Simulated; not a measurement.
# One crystal, many levels of theory: SnSe2 (layers cut from the bulk crystal)

What gap does each level of theory give for SnSe2 (layers cut from the bulk crystal), and in what time?

Method: density functionals, hybrids and G0W0, plane waves, PAW.

Most raw output is cut from this account.

In doubt: masses and optical values from hybrid runs of this build are listed as unsure (step 6), which bears on the screening that GW takes from such a start.

## 1. The structure

The cell holds 9 atoms: 6 Se and 3 Sn. Its edges and angles: a = 3.840 Å, b = 3.840 Å, c = 53.500 Å, α = 90.0°, β = 90.0°, γ = 120.0°. It derives from SnSe2. Regions: layer 1, 3 atoms (2 Se and 1 Sn); layer 2, 3 atoms (2 Se and 1 Sn); layer 3, 3 atoms (2 Se and 1 Sn). Vacuum lies along c.

The structure was relaxed with PBE-D3(BJ). At the settings of the band run the largest force is still 0.10 eV/Å. The runs that relaxed it are not among those shown. The Coulomb interaction is cut off across the vacuum.

The logs state that the PAW files were generated under PBE.

## 2. PBE on the 6×6×1 mesh

Levels along a band path and on the mesh show where this functional puts the band edges.

This step: DFT, PBE, plane waves, PAW; PAW set soft_1.

Contents of input.yaml:

```yaml
crystal:
  lattice:
    - [3.8397906219, 0.0, 0.0]
    - [-1.9198953109, 3.3253562237, 0.0]
    - [0.0, 0.0, 53.5]
  atoms:
    - { symbol: Se, position: [0.3333333333, 0.6666666667, 0.3582045063] }
    - { symbol: Sn, position: [0.0, 0.0, 0.3879861572] }
    - { symbol: Se, position: [0.6666666667, 0.3333333333, 0.4177714918] }
    - { symbol: Se, position: [0.3333333333, 0.6666666667, 0.4702486974] }
    - { symbol: Sn, position: [0.0, 0.0, 0.5] }
    - { symbol: Se, position: [0.6666666667, 0.3333333333, 0.5297513026] }
    - { symbol: Se, position: [0.3333333333, 0.6666666667, 0.5822285082] }
    - { symbol: Sn, position: [0.0, 0.0, 0.6120138428] }
    - { symbol: Se, position: [0.6666666667, 0.3333333333, 0.6417954937] }
  periodic: [true, true, false]
kpoints:
  mp_grid: { grid: [6, 6, 1] }
  band_path:
    path:
      - [0, 0, 0]
      - [0.5, 0, 0]
      - [0.3333333333333, 0.3333333333333, 0]
      - [0, 0, 0]
    npoints: 10
hamiltonian:
  xc: pbe
  pseudopotentials: { kind: paw, paw: { folder: soft_1 } }
scf:
  occupations: { method: fermi_dirac, width: 0.02 }
  n_extra_bands: 7
output:
  eigenvalues: true
  forces: true
  stress: true
  write_density: true
  write_potential: true
  elf: true
  volumetric_format: npy
```

Command:

```console
$ dft run input.yaml --threads 2 --pin off --max-ram 92160MiB --backend cuda --events-out ev --progress --plain --runs-dir out --devices 1 --max-vram 13GiB
```

Elapsed: 12 s, on 1 × NVIDIA H100 80GB HBM3 (shared by 6 runs) with 2 threads of AMD EPYC 7R13 (Zen 3), shared host; peak memory 1.3 GiB.

Numbers from this step:

| Property | Result |
| --- | --- |
| filled bands | 69 |
| gap | 0.6444 eV |
| valence top at | k = (0.100, 0.100, 0.000) |
| conduction bottom at | M |
| least direct gap | 0.9275 eV |
| cell height | 53.5 Å |
| thickness between outer atoms | 15.17 Å |
| ionisation potential (top face) | 5.888 eV |
| electron affinity (top face) | 5.243 eV |

Over mesh and path the gap is 0.644 eV, from k = (0.100, 0.100, 0.000) to k = (0.500, 0.000, 0.000). The least direct gap found is 0.927 eV, at k = (0.450, 0.000, 0.000).

## 3. PBE+SOC on the 6×6×1 mesh

This run has two-component orbitals with spin-orbit coupling.

This step: DFT, PBE with spin-orbit coupling, plane waves, PAW; PAW set soft_1.

input.yaml, as its differences from that of step 2:

```diff
@@ -20,13 +20,17 @@
     path:
-      - [0, 0, 0]
-      - [0.5, 0, 0]
-      - [0.3333333333333, 0.3333333333333, 0]
-      - [0, 0, 0]
-    npoints: 10
+      - [0.0, 0.0, 0.0]
+      - [0.5, 0.0, 0.0]
+      - [0.3333333333, 0.3333333333, 0.0]
+      - [0.1, 0.1, 0.0]
+      - [0.45, 0.0, 0.0]
+    npoints: 1
 hamiltonian:
   xc: pbe
-  pseudopotentials: { kind: paw, paw: { folder: soft_1 } }
+  pseudopotentials: { kind: paw_fr, paw: { folder: soft_1 } }
 scf:
   occupations: { method: fermi_dirac, width: 0.02 }
-  n_extra_bands: 7
+  n_extra_bands: 14
+magnetization:
+  noncollinear: true
+  spin_orbit: true
 output:
```

Run time: 15 s. Hardware: 1 × NVIDIA H100 80GB HBM3 (shared by 6 runs) with 2 threads; peak memory 1.9 GiB; 19 s of CPU time.

This step gave:

* gap: 0.6265 eV
* valence top at: k = (0.000, 0.167, 0.000)
* conduction bottom at: M
* least direct gap: 0.9360 eV
* cell height: 53.5 Å
* thickness between outer atoms: 15.17 Å
* ionisation potential (top face): 5.852 eV
* electron affinity (top face): 5.225 eV

Over mesh and listed points the gap is 0.627 eV, from k = (0.000, 0.167, 0.000) to k = (0.500, 0.000, 0.000). The least direct gap found is 0.936 eV, at k = (0.450, 0.000, 0.000). PBE+SOC against PBE: 0.627 − 0.644 = −0.017 eV. Mesh, set of files and cutoff are the same, but the valence top lies at another k point, so this need not be the shift of one pair of states. The spin-orbit run sees mesh and listed points alone, so its gap is an upper bound: the coupling can move an edge off these points, and the change over the zone, its sign included where it is small, is not known.

## 4. HSE06 on the 6×6×1 mesh

HSE06 mixes in a quarter of exact exchange at short range.

This step: DFT, HSE06, plane waves, PAW; PAW set soft_1.

input.yaml, as its differences from that of step 3:

```diff
@@ -27,17 +27,8 @@
 hamiltonian:
-  xc: pbe
-  pseudopotentials: { kind: paw_fr, paw: { folder: soft_1 } }
+  xc: hse06
+  pseudopotentials: { kind: paw, paw: { folder: soft_1 } }
 scf:
-  occupations: { method: fermi_dirac, width: 0.02 }
-  n_extra_bands: 14
-magnetization:
-  noncollinear: true
-  spin_orbit: true
+  occupations: { method: fixed }
+  n_extra_bands: 7
 output:
   eigenvalues: true
-  forces: true
-  stress: true
-  write_density: true
-  write_potential: true
-  elf: true
-  volumetric_format: npy
```

The job ended after 2 min (1 × NVIDIA H100 80GB HBM3 (shared by 6 runs) with 2 threads; peak memory 2.5 GiB; 2.9 min of CPU time).

Numbers from this step:

```yaml
gap: 1.272 eV
valence_top_at: k = (0.100, 0.100, 0.000)
conduction_bottom_at: M
least_direct_gap: 1.562 eV
ionisation_potential_top_face: 6.434 eV
electron_affinity_top_face: 5.162 eV
exact_exchange_fraction: 0.25
```

Over mesh and listed points the gap is 1.272 eV, from k = (0.100, 0.100, 0.000) to k = (0.500, 0.000, 0.000). The least direct gap found is 1.562 eV, at k = (0.450, 0.000, 0.000). On the 6×6×1 mesh alone the same run gives 1.298 eV, so that mesh misses an edge of HSE06: 1.298 − 1.272 = +0.026 eV. HSE06 against PBE: 1.272 − 0.644 = +0.628 eV, with the same mesh, files and cutoff, and both edges at the same k points.

## 5. G0W0@PBE, 6×6×1 mesh, 812 empty bands, screening to 65 eV, PAW set soft_1 files

G0W0 replaces the xc potential by a self-energy built once from the orbitals of the start. Levels are corrected in the window of bands that the input names, at points of the mesh.

This step: G0W0 on PBE, plane waves, PAW; PAW set soft_1.

input.yaml, as its differences from that of step 4:

```diff
@@ -18,12 +18,4 @@
   mp_grid: { grid: [6, 6, 1] }
-  band_path:
-    path:
-      - [0.0, 0.0, 0.0]
-      - [0.5, 0.0, 0.0]
-      - [0.3333333333, 0.3333333333, 0.0]
-      - [0.1, 0.1, 0.0]
-      - [0.45, 0.0, 0.0]
-    npoints: 1
 hamiltonian:
-  xc: hse06
+  xc: pbe
   pseudopotentials: { kind: paw, paw: { folder: soft_1 } }
@@ -31,4 +23,8 @@
   occupations: { method: fixed }
-  n_extra_bands: 7
-output:
-  eigenvalues: true
+  convergence: { dr2_threshold: 1.0e-10 }
+gw:
+  n_empty_bands: 812
+  ecut_chi: 65.0
+  qp_bands: [v3, c3]
+  qp_kpoints: band_edges
+  screening: { model: contour_deformation }
```

Elapsed: 1.9 min, on 1 × NVIDIA H100 80GB HBM3 (shared by 6 runs) with 2 threads; peak memory 3.6 GiB.

Numbers from this step:

| Quantity | Value |
| --- | --- |
| bands summed | 881 |
| plane waves in the screening matrix | 881 |
| G0W0 gap over the corrected points | 1.227 eV |
| k of the valence top | 0, 0.1667, 0 |
| k of the conduction bottom | 0, -0.5, 0 |
| starting gap on the mesh | 0.6861 eV |
| Z at the valence top | 0.7187 |
| Z at the conduction bottom | 0.7429 |
| least direct G0W0 gap over the corrected points | 1.499 eV |

Over all 7 irreducible mesh points the G0W0 gap is 1.227 eV, from k = (0.000, 0.167, 0.000) to k = (0.000, -0.500, 0.000). The PBE gap of this run on the mesh is 0.686 eV. The two states that bound the G0W0 gap lie that far apart at the start, so the correction of the gap is 1.227 − 0.686 = +0.541 eV.

## 6. G0W0@HSE06, 6×6×1 mesh, 377 empty bands, screening to 39 eV, PAW set soft_1 files

This step: G0W0 on HSE06, plane waves, PAW; PAW set soft_1.

input.yaml, as its differences from that of step 5:

```diff
@@ -19,3 +19,3 @@
 hamiltonian:
-  xc: pbe
+  xc: hse06
   pseudopotentials: { kind: paw, paw: { folder: soft_1 } }
@@ -23,6 +23,5 @@
   occupations: { method: fixed }
-  convergence: { dr2_threshold: 1.0e-10 }
 gw:
-  n_empty_bands: 812
-  ecut_chi: 65.0
+  n_empty_bands: 377
+  ecut_chi: 39
   qp_bands: [v3, c3]
```

Elapsed: 5.1 min, on 1 × NVIDIA H100 80GB HBM3 (shared by 6 runs) with 2 threads; peak memory 3.9 GiB; 5.8 min of CPU time.

Numbers from this step:

- bands summed: 446
- plane waves in the screening matrix: 313
- G0W0 gap over the corrected points: 1.591 eV
- k of the valence top: 0, 0.1667, 0
- k of the conduction bottom: 0, -0.5, 0
- starting gap on the mesh: 1.298 eV
- Z at the valence top: 0.7657
- Z at the conduction bottom: 0.7867
- least direct G0W0 gap over the corrected points: 1.890 eV

Over all 7 irreducible mesh points the G0W0 gap is 1.591 eV, from k = (0.000, 0.167, 0.000) to k = (0.000, -0.500, 0.000). The HSE06 gap of this run on the mesh is 1.298 eV. The two states that bound the G0W0 gap lie that far apart at the start, so the correction of the gap is 1.591 − 1.298 = +0.293 eV. G0W0@HSE06 against G0W0@PBE with 881 bands: 1.591 − 1.227 = +0.364 eV. The runs also differ in empty bands (812 and 377) and screening cutoff (eV) (65.0 and 39), so how much of this comes from the start alone is not known.

## 7. All levels together

Each gap is the least one over the points named; times are wall times on shared hosts, not benchmarks. A G0W0 time includes the run's own self-consistent start. Runs with listed points see these and the mesh alone, so an edge that moves elsewhere is missed. Rows marked * are further runs, not shown as steps, whose inputs differ from the G0W0 step on the same start in the columns given; solver thresholds can differ too. Symmetry makes (0.500, 0.000, 0.000) and (0.000, -0.500, 0.000) one point.

```
     level   mesh       files, cutoff  bands summed, screening                         points  gap (eV)            valence top       conduction bottom  least direct gap (eV)     time
       PBE  6×6×1  soft_1 PAW, 420 eV                        -                  mesh and path     0.644  (0.100, 0.100, 0.000)   (0.500, 0.000, 0.000)                  0.927     12 s
   PBE+SOC  6×6×1  soft_1 PAW, 420 eV                        -         mesh and listed points     0.627  (0.000, 0.167, 0.000)   (0.500, 0.000, 0.000)                  0.936     15 s
     HSE06  6×6×1  soft_1 PAW, 420 eV                        -         mesh and listed points     1.272  (0.100, 0.100, 0.000)   (0.500, 0.000, 0.000)                  1.562    2 min
 G0W0@PBE*  6×6×1  soft_1 PAW, 420 eV               404, 36 eV  all 7 irreducible mesh points     1.214  (0.000, 0.167, 0.000)  (0.000, -0.500, 0.000)                  1.501     37 s
  G0W0@PBE  6×6×1  soft_1 PAW, 420 eV               881, 65 eV  all 7 irreducible mesh points     1.227  (0.000, 0.167, 0.000)  (0.000, -0.500, 0.000)                  1.499  1.9 min
G0W0@HSE06  6×6×1  soft_1 PAW, 420 eV               446, 39 eV  all 7 irreducible mesh points     1.591  (0.000, 0.167, 0.000)  (0.000, -0.500, 0.000)                  1.890  5.1 min
```

## 8. Outcome

```yaml
pbe_over_mesh_and_path: 0.644 eV
pbe_soc_over_mesh_and_listed_points: 0.627 eV
hse06_over_mesh_and_listed_points: 1.272 eV
g0w0_pbe_881_bands_6x6x1_over_all_7_irreducible_mesh_points: 1.227 eV
g0w0_hse06_over_all_7_irreducible_mesh_points: 1.591 eV
known_limits: finite bands, screening cutoff and k mesh; no spin-orbit coupling in G0W0; screening cutoff under 40 eV in some runs
```

What this shows: The rows run from 0.627 eV (PBE+SOC) to 1.591 eV (G0W0@HSE06). They differ in bands and screening cutoff of G0W0 and the points over which the gap was sought as well as in level, so only pairs that share these are like for like. HSE06 against PBE: 1.272 − 0.644 = +0.628 eV, with the same mesh, files and cutoff, and both edges at the same k points. G0W0@PBE (881 bands, 6×6×1) moves the gap of its own start on the mesh by 1.227 − 0.686 = +0.541 eV, between the same two levels. Over mesh and path, PBE puts the valence top at k = (0.100, 0.100, 0.000), where no G0W0 correction was computed. The G0W0 gap over the whole zone is therefore not known from this run; at its settings it can only be equal to or under the 1.227 eV found, and no correction is carried over from another point. For the start itself the gap is 0.644 eV over mesh and path and 0.686 eV on the mesh of the G0W0 run. G0W0@HSE06 moves the gap of its own start on the mesh by 1.591 − 1.298 = +0.293 eV, between the same two levels. Over mesh and listed points, HSE06 puts the valence top at k = (0.100, 0.100, 0.000), where no G0W0 correction was computed. The G0W0 gap over the whole zone is therefore not known from this run; at its settings it can only be equal to or under the 1.591 eV found, and no correction is carried over from another point. For the start itself the gap is 1.272 eV over mesh and listed points and 1.298 eV on the mesh of the G0W0 run. What spin-orbit coupling does to the G0W0 levels was not computed, so no sum with the G0W0 gap is formed. For G0W0@PBE: from 404 bands and 36 eV to 881 bands and 65 eV the gap moves by 1.227 − 1.214 = +0.013 eV; bands and screening cutoff rise together, so their parts are not told apart. Two runs can't test a law of convergence, so the limit is not known. The other G0W0 rows are shown at one basis each (446 bands), so their distance from the limit is not known here. The G0W0 runs are scalar-relativistic. No pair of G0W0 runs that differ in the mesh alone is shown (6×6×1 is a supercell whose nearest images lie 23 Å apart), so the error from the mesh is not known here. G0W0 is shown with one set of atomic data (soft_1 PAW), so the error from the files is not known here. A screening cutoff under 40 eV is crude: G0W0@HSE06 with 446 bands at 39 eV and G0W0@PBE with 404 bands at 36 eV.

[Paths, hosts, dates, memory and timing lines, banners, echoed tables and standing remarks are left out of the program output.]

[Logs are printed without paths, hosts, clocks, repeated set-up lines and the standing remarks that a program may print on its own settings, such as how far it seeks lower states.]

[Runs of the session that timed out or met a known fault of the program may be left out.]

[Cells called generated may have been cut or substituted from an entry of the Crystallography Open Database or the Materials Project.]

[Hosts, paths, dates, database ids (printed as entryN), source tags and the programs' standing remarks are cut or masked in the printed files.]
